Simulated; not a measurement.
# ScAl3: what the settings do to the optical spectrum

Settings are changed, step by step, from a base run on ScAl3.

Program: an electronic-structure code. Level of theory: DFT, PBE, plane-wave PAW, default files, scalar-relativistic, independent-particle optical response without local fields. Results are calculated unless marked as measured.

## Step 1: The starting structure

Symmetry: Pm-3m, No. 221, cubic system. The conventional cell has a = 4.088 Å, b = 4.088 Å, c = 4.088 Å, α = 90.00°, β = 90.00°, γ = 90.00°. Sc has 12 Al at 2.89 Å nearest. Nearest to Al lie 8 Al at 2.89 Å and 4 Sc at 2.89 Å. Farther neighbours are not listed.

Coordinates:

```cif
data_structure
_symmetry_space_group_name_H-M 'P 1'
_symmetry_Int_Tables_number 1
_cell_length_a 4.0878
_cell_length_b 4.0878
_cell_length_c 4.0878
_cell_angle_alpha 90.000
_cell_angle_beta 90.000
_cell_angle_gamma 90.000
_cell_volume 68.31
loop_
_atom_site_label
_atom_site_type_symbol
_atom_site_fract_x
_atom_site_fract_y
_atom_site_fract_z
_atom_site_occupancy
Sc1 Sc 0.00000 0.00000 0.00000 1
Al2 Al 0.50000 0.50000 0.00000 1
Al3 Al 0.00000 0.50000 0.50000 1
Al4 Al 0.50000 0.00000 0.50000 1
```

## Step 2: Spectrum

The spectrum is a sum over vertical transitions between filled and empty bands at the fixed density, so many empty bands are needed.

input.yaml reads:

```yaml
crystal:
  lattice:
    - [4.08780657, 0.0, 0.0]
    - [0.0, 4.08780657, 0.0]
    - [0.0, 0.0, 4.08780657]
  atoms:
    - { symbol: Sc, position: [0.0, 0.0, 0.0] }
    - { symbol: Al, position: [0.5, 0.5, 0.0] }
    - { symbol: Al, position: [0.0, 0.5, 0.5] }
    - { symbol: Al, position: [0.5, 0.0, 0.5] }
kpoints:
  mp_grid: { grid: [7, 7, 7] }
scf:
  occupations: { method: fermi_dirac, width: 0.1 }
hamiltonian:
  xc: pbe
  pseudopotentials: { kind: paw }
output:
  optics:
    e_range: [0, 30]
    de: 0.05
    sigma: 0.1
    drude_damping: 0.2
    nscf_kmesh: { grid: [10, 10, 10] }
    bands: auto
```

Run with:

```sh
$ dft run input.yaml --threads 2 --pin off --max-ram 5120MiB --backend cpu --events-out ev --progress --plain --runs-dir out
```

Numbers of over 12 decimals in the logs are rounded to 6 here.

Log:

```text
[...]
Crystal: 4 atoms, lattice volume = 68.308 Å³
Basis set: ecut = 420 eV, 1357 PW (Γ)
Bands: 14, of which v1, the nominal top of the filled ones, is band 10 counted from 1 (9 counted from 0)
[...]
Space group: Pm-3m (ITA 221), of the structure as read, at distance tolerance 4.1e-5 Å
k-points: 20 of 343
[...]
SCF 1 converged in 8 iterations: F = -3750.154634 eV  dr2 = 5.43e-13
[...]
SCF converged after 8 iterations
Free energy (F): -3750.154634 eV
[...]
Fermi energy:    9.195223 eV
[...]
(head of the table of spectra)
# intraband_term = drude
# n_periodic_directions = 3
# eps1_interband_at_0(xx yy zz xy xz yz) = 73.190584 73.190584 73.190584 0.000000 0.000000 0.000000
# eps1_interband_at_0_completed(xx yy zz) = 73.199258 73.199258 73.199258
# k_sum = mesh_cells
# eps2_relative_error = 0.0026
# drude_weight_relative_error = 0.0013
# eps1_interband_at_0_relative_error = 0.0125
# f_sum_interband_n_eff(xx yy zz) = 14.443520 14.443520 14.443520
# f_sum_interband_n_eff_momentum_only(xx yy zz) = 12.715293 12.715293 12.715293
# fermi_ev = 9.250595
# fermi_mp_grid = 10 10 10
# fermi_mp_shift = 0 0 0
# occupation_method = fermi_dirac
# smearing_width_ev = 1e-1
# drude_damping_ev = 2e-1
# drude_plasma_energy_squared_ev2(xx yy zz xy xz yz) = 32.747372 32.747372 32.747372 0.000000 0.000000 0.000000
# drude_plasma_energy_ev(xx yy zz) = 5.722532 5.722532 5.722532
# f_sum_intraband_n_eff(xx yy zz) = 1.622306 1.622306 1.622306
# f_sum_n_eff(xx yy zz) = 16.065826 16.065826 16.065826 of n_electrons = 20.000000
```

Wall time 37 s (2 threads of Arm Neoverse V1, shared host); peak memory 1.2 GiB; 72 s of CPU time.

Read-outs, printed or worked out from the files:

* main peak of the optical conductivity above 1 eV, first axis: 2.007 eV
* centre of weight of the strongest loss peak in the window: 14.95 eV
* Drude plasma energy, first axis: 5.723 eV
* bands summed: 58
* spectra valid up to: 32.56 eV
* program's estimate of the k-sum error in Im epsilon: 0.26 %
* electrons in the f-sum: 16.07

The Im ε, any direction has structure finer than the step of the table below, so its rows give means over 1 eV, whole bins alone (the curve runs from 0.3 to 30 eV). Peaks (eV: height): 1.9: 41.9.

Table of Im ε, any direction by photon energy; means over each step:

| photon energy (eV) | Im ε, any direction |
| --- | --- |
| 1 | 26.6 |
| 2 | 35.4 |
| 3 | 18.3 |
| 4 | 14.1 |
| 5 | 10.3 |
| 6 | 4.59 |
| 7 | 2.17 |
| 8 | 0.972 |
| 9 | 0.527 |
| 10 | 0.351 |
| 11 | 0.226 |
| 12 | 0.146 |
| 13 | 0.108 |
| 14 | 0.0756 |
| 15 | 0.0664 |
| 16 | 0.0663 |
| 17 | 0.0668 |
| 18 | 0.0482 |
| 19 | 0.0421 |
| 20 | 0.0377 |
| 21 | 0.0367 |
| 22 | 0.0380 |
| 23 | 0.0350 |
| 24 | 0.0287 |
| 25 | 0.0305 |
| 26 | 0.0280 |
| 27 | 0.0355 |
| 28 | 0.277 |
| 29 | 0.594 |

## Step 3: Functional PBEsol

The cell stays as it is, so only the potential changes with the functional.

This step: DFT, PBEsol, plane-wave PAW, default files, scalar-relativistic, independent-particle optical response without local fields.

Changes to input.yaml since step 2:

```diff
@@ -15,3 +15,3 @@
 hamiltonian:
-  xc: pbe
+  xc: pbesol
   pseudopotentials: { kind: paw }
```

Log:

```text
[...]
Crystal: 4 atoms, lattice volume = 68.308 Å³
Basis set: ecut = 420 eV, 1357 PW (Γ)
Bands: 14, of which v1, the nominal top of the filled ones, is band 10 counted from 1 (9 counted from 0)
[...]
k-points: 20 of 343
[...]
SCF 1 converged in 8 iterations: F = -3686.927046 eV  dr2 = 6.87e-13
[...]
SCF converged after 8 iterations
Free energy (F): -3686.927046 eV
[...]
Fermi energy:    9.112881 eV
[...]
(head of the table of spectra)
# intraband_term = drude
# n_periodic_directions = 3
[...]
# eps1_interband_at_0_completed(xx yy zz) = 74.272634 74.272634 74.272634
# k_sum = mesh_cells
# eps2_relative_error = 0.0026
# drude_weight_relative_error = 0.0013
# eps1_interband_at_0_relative_error = 0.0127
# f_sum_interband_n_eff(xx yy zz) = 14.442836 14.442836 14.442836
# f_sum_interband_n_eff_momentum_only(xx yy zz) = 12.738331 12.738331 12.738331
# fermi_ev = 9.168381
# fermi_mp_grid = 10 10 10
# fermi_mp_shift = 0 0 0
# occupation_method = fermi_dirac
# smearing_width_ev = 1e-1
# drude_damping_ev = 2e-1
[...]
# drude_plasma_energy_ev(xx yy zz) = 5.720486 5.720486 5.720486
# f_sum_intraband_n_eff(xx yy zz) = 1.621147 1.621147 1.621147
# f_sum_n_eff(xx yy zz) = 16.063983 16.063983 16.063983 of n_electrons = 20.000000
```

It took 37 s on 2 threads; peak memory 1.2 GiB.

This step gave:

| Quantity | Value |
| --- | --- |
| main peak of the optical conductivity above 1 eV, first axis | 1.998 eV |
| centre of weight of the strongest loss peak in the window | 14.94 eV |
| Drude plasma energy, first axis | 5.720 eV |
| spectra valid up to | 32.53 eV |
| electrons in the f-sum | 16.06 |

The Im ε has structure finer than the step of the table below, so its rows give means over 1 eV, whole bins alone (the curve runs from 0.3 to 30 eV). Peaks (eV: height): base run 1.9: 41.9; functional PBEsol 1.9: 41.9.

The runs together. Table of Im ε by photon energy; means over each step:

| photon energy (eV) | base run | functional PBEsol |
| --- | --- | --- |
| 1 | 26.6 | 26.8 |
| 2 | 35.4 | 35.3 |
| 3 | 18.3 | 18.4 |
| 4 | 14.1 | 14.1 |
| 5 | 10.3 | 10.3 |
| 6 | 4.59 | 4.58 |
| 7 | 2.17 | 2.17 |
| 8 | 0.972 | 0.963 |
| 9 | 0.527 | 0.527 |
| 10 | 0.351 | 0.351 |
| 11 | 0.226 | 0.225 |
| 12 | 0.146 | 0.146 |
| 13 | 0.108 | 0.108 |
| 14 | 0.0756 | 0.0758 |
| 15 | 0.0664 | 0.0669 |
| 16 | 0.0663 | 0.0673 |
| 17 | 0.0668 | 0.0675 |
| 18 | 0.0482 | 0.0483 |
| 19 | 0.0421 | 0.0425 |
| 20 | 0.0377 | 0.0382 |
| 21 | 0.0367 | 0.0374 |
| 22 | 0.0380 | 0.0387 |
| 23 | 0.0350 | 0.0353 |
| 24 | 0.0287 | 0.0287 |
| 25 | 0.0305 | 0.0311 |
| 26 | 0.0280 | 0.0281 |
| 27 | 0.0355 | 0.0459 |
| 28 | 0.277 | 0.343 |
| 29 | 0.594 | 0.644 |

The conductivity's main peak above 1 eV goes from 2.01 to 2.00 eV, the Drude plasma energy along the first axis stays at 5.72 eV and the centre of weight of the strongest loss peak hardly moves (14.95 to 14.94 eV), at about the same cost.

## Step 4: Line shape, Fermi-Dirac derivative

The broadening is typed; it stands in for lifetimes and for the finite mesh, and it sets peak heights.

This step: DFT, PBE, plane-wave PAW, default files, scalar-relativistic, independent-particle optical response without local fields.

Changes to input.yaml since step 3:

```diff
@@ -15,3 +15,3 @@
 hamiltonian:
-  xc: pbesol
+  xc: pbe
   pseudopotentials: { kind: paw }
@@ -21,3 +21,4 @@
     de: 0.05
-    sigma: 0.1
+    sigma: 0.05
+    scheme: fermi_dirac
     drude_damping: 0.2
```

Log:

```text
[...]
Crystal: 4 atoms, lattice volume = 68.308 Å³
Basis set: ecut = 420 eV, 1357 PW (Γ)
Bands: 14, of which v1, the nominal top of the filled ones, is band 10 counted from 1 (9 counted from 0)
[...]
k-points: 20 of 343
[...]
SCF 1 converged in 8 iterations: F = -3750.154634 eV  dr2 = 5.43e-13
[...]
SCF converged after 8 iterations
Free energy (F): -3750.154634 eV
[...]
Fermi energy:    9.195223 eV
[...]
(head of the table of spectra)
# intraband_term = drude
# n_periodic_directions = 3
[...]
# eps1_interband_at_0_completed(xx yy zz) = 68.461580 68.461580 68.461580
# k_sum = mesh_cells
# eps2_relative_error = 0.0041
# drude_weight_relative_error = 0.0013
# eps1_interband_at_0_relative_error = 0.0123
# f_sum_interband_n_eff(xx yy zz) = 14.443520 14.443520 14.443520
# f_sum_interband_n_eff_momentum_only(xx yy zz) = 12.715293 12.715293 12.715293
# fermi_ev = 9.250595
# fermi_mp_grid = 10 10 10
# fermi_mp_shift = 0 0 0
# occupation_method = fermi_dirac
# smearing_width_ev = 1e-1
# drude_damping_ev = 2e-1
[...]
# drude_plasma_energy_ev(xx yy zz) = 5.722532 5.722532 5.722532
# f_sum_intraband_n_eff(xx yy zz) = 1.622306 1.622306 1.622306
# f_sum_n_eff(xx yy zz) = 16.065826 16.065826 16.065826 of n_electrons = 20.000000
```

Wall time 48 s (2 threads); peak memory 1.1 GiB; 96 s of CPU time.

This step gave:

| Quantity | Value |
| --- | --- |
| main peak of the optical conductivity above 1 eV, first axis | 2.008 eV |
| centre of weight of the strongest loss peak in the window | 14.95 eV |
| Drude plasma energy, first axis | 5.723 eV |
| spectra valid up to | 32.36 eV |
| program's estimate of the k-sum error in Im epsilon | 0.41 % |
| electrons in the f-sum | 16.07 |

The Im ε has structure finer than the step of the table below, so its rows give means over 1 eV, whole bins alone (the curve runs from 0.3 to 30 eV). Peaks (eV: height): base run 1.9: 41.9; line shape, Fermi-Dirac derivative 1.9: 41.3.

The runs together. Table of Im ε by photon energy; means over each step:

| photon energy (eV) | base run | line shape, Fermi-Dirac derivative |
| --- | --- | --- |
| 1 | 26.6 | 26.8 |
| 2 | 35.4 | 35.2 |
| 3 | 18.3 | 18.3 |
| 4 | 14.1 | 14.1 |
| 5 | 10.3 | 10.3 |
| 6 | 4.59 | 4.60 |
| 7 | 2.17 | 2.17 |
| 8 | 0.972 | 0.973 |
| 9 | 0.527 | 0.527 |
| 10 | 0.351 | 0.351 |
| 11 | 0.226 | 0.226 |
| 12 | 0.146 | 0.146 |
| 13 | 0.108 | 0.108 |
| 14 | 0.0756 | 0.0757 |
| 15 | 0.0664 | 0.0664 |
| 16 | 0.0663 | 0.0663 |
| 17 | 0.0668 | 0.0667 |
| 18 | 0.0482 | 0.0483 |
| 19 | 0.0421 | 0.0421 |
| 20 | 0.0377 | 0.0377 |
| 21 | 0.0367 | 0.0367 |
| 22 | 0.0380 | 0.0380 |
| 23 | 0.0350 | 0.0350 |
| 24 | 0.0287 | 0.0287 |
| 25 | 0.0305 | 0.0305 |
| 26 | 0.0280 | 0.0280 |
| 27 | 0.0355 | 0.0361 |
| 28 | 0.277 | 0.278 |
| 29 | 0.594 | 0.595 |

The conductivity's main peak above 1 eV stays at 2.01 eV, the Drude plasma energy along the first axis stays at 5.72 eV and the centre of weight of the strongest loss peak stays at 15.0 eV, at 1.3 times the base run's time.

## Step 5: All-electron LAPW

An all-electron basis checks the pseudopotential approximation; it sums at mesh points, without interpolation.

This step: DFT, PBE, all-electron LAPW, scalar-relativistic, independent-particle optical response without local fields.

input.yaml, the sections that differ from step 4:

```yaml
hamiltonian:
  xc: pbe
  pseudopotentials: { kind: all_electron, lapw: {} }
output:
  optics:
    e_range: [0, 20]
    de: 0.05
    sigma: 0.1
    drude_damping: 0.2
    nscf_kmesh: { grid: [13, 13, 13] }
    bands: { spectra_wanted_up_to: 20 }
# crystal, kpoints, scf: as in step 4
```

Log:

```text
[...]
Crystal: 4 atoms, lattice volume = 68.308 Å³
Basis set: ecut = 211.597053467773 eV, 461 PW (Γ), exchange–correlation at level 2
Bands: 27, of which v1, the nominal top of the filled ones, is band 22 counted from 1 (21 counted from 0)
[...]
k-points: 20 of 343
[...]
SCF 1 converged in 11 iterations: F = -40619.966314 eV  dr2 = 4.02e-12
[...]
SCF converged after 11 iterations
Free energy (F): -40619.966314 eV
[...]
Fermi energy:    10.663225 eV
[...]
(head of the table of spectra)
# intraband_term = drude
# n_periodic_directions = 3
[...]
# f_sum_interband_n_eff(xx yy zz) = 18.328644 18.328644 18.328644
# fermi_ev = 10.711281
# fermi_mp_grid = 13 13 13
# fermi_mp_shift = 0 0 0
# occupation_method = fermi_dirac
# smearing_width_ev = 1e-1
# intraband_participation_number = 550.911382 of 2197 mesh points
# intraband_mesh_spread = 0.711514
# drude_damping_ev = 2e-1
[...]
# drude_plasma_energy_ev(xx yy zz) = 5.629063 5.629063 5.629063
# intraband_mesh_error_estimate(xx yy zz lowest highest) = -0.024614 -0.024614 -0.024614 -0.024614 -0.024614
# f_sum_intraband_n_eff(xx yy zz) = 1.569743 1.569743 1.569743
# f_sum_n_eff(xx yy zz) = 19.899260 19.899260 19.899260 of n_electrons = 44.000000
# n_bands = 66
# n_bands_set_by = photon_energy
# valid_up_to_ev = 30.121316
```

It took 46 s on 2 threads; peak memory 0.47 GiB.

This step gave:

* centre of weight of the strongest loss peak in the window: 14.97 eV
* Drude plasma energy, first axis: 5.629 eV
* bands summed: 66
* spectra valid up to: 30.12 eV
* electrons in the f-sum: 19.90

The sum runs over mesh points 0.12 Å⁻¹ apart with no interpolation, so peaks are partly noise of the mesh, and the Drude plasma energy, a sum over the Fermi surface, isn't converged.

The runs together. Table of Im ε by photon energy; read off at these points:

| photon energy (eV) | base run | all-electron LAPW |
| --- | --- | --- |
| 1 | 22.6 | 23.1 |
| 2 | 41.9 | 39.2 |
| 3 | 19.6 | 19.4 |
| 4 | 15.2 | 16.7 |
| 5 | 10.1 | 11.8 |
| 6 | 4.33 | 3.87 |
| 7 | 2.13 | 2.36 |
| 8 | 0.885 | 0.776 |
| 9 | 0.556 | 0.630 |
| 10 | 0.373 | 0.404 |
| 11 | 0.232 | 0.189 |
| 12 | 0.142 | 0.189 |
| 13 | 0.112 | 0.126 |
| 14 | 0.0730 | 0.0719 |
| 15 | 0.0660 | 0.0732 |
| 16 | 0.0646 | 0.0642 |
| 17 | 0.0663 | 0.0633 |
| 18 | 0.0481 | 0.0470 |
| 19 | 0.0427 | 0.0461 |
| 20 | 0.0373 | 0.0308 |
| 21 | 0.0376 | - |
| 22 | 0.0382 | - |
| 23 | 0.0343 | - |
| 24 | 0.0297 | - |
| 25 | 0.0318 | - |
| 26 | 0.0263 | - |
| 27 | 0.0295 | - |
| 28 | 0.290 | - |
| 29 | 0.452 | - |
| 30 | 1.37 | - |

The Drude plasma energy along the first axis goes from 5.72 to 5.63 eV and the centre of weight of the strongest loss peak stays at 15.0 eV, at about the same cost. Part of this change is the error of a sum at mesh points without interpolation, not the method.

(Continued in part 2 of 2.)

[Logs are printed without paths, hosts, clocks, repeated set-up lines and the standing remarks that a program may print on its own settings, such as how far it seeks lower states.]

[Hosts, paths, dates, database ids (printed as entryN), source tags and the programs' standing remarks are cut or masked in the printed files.]
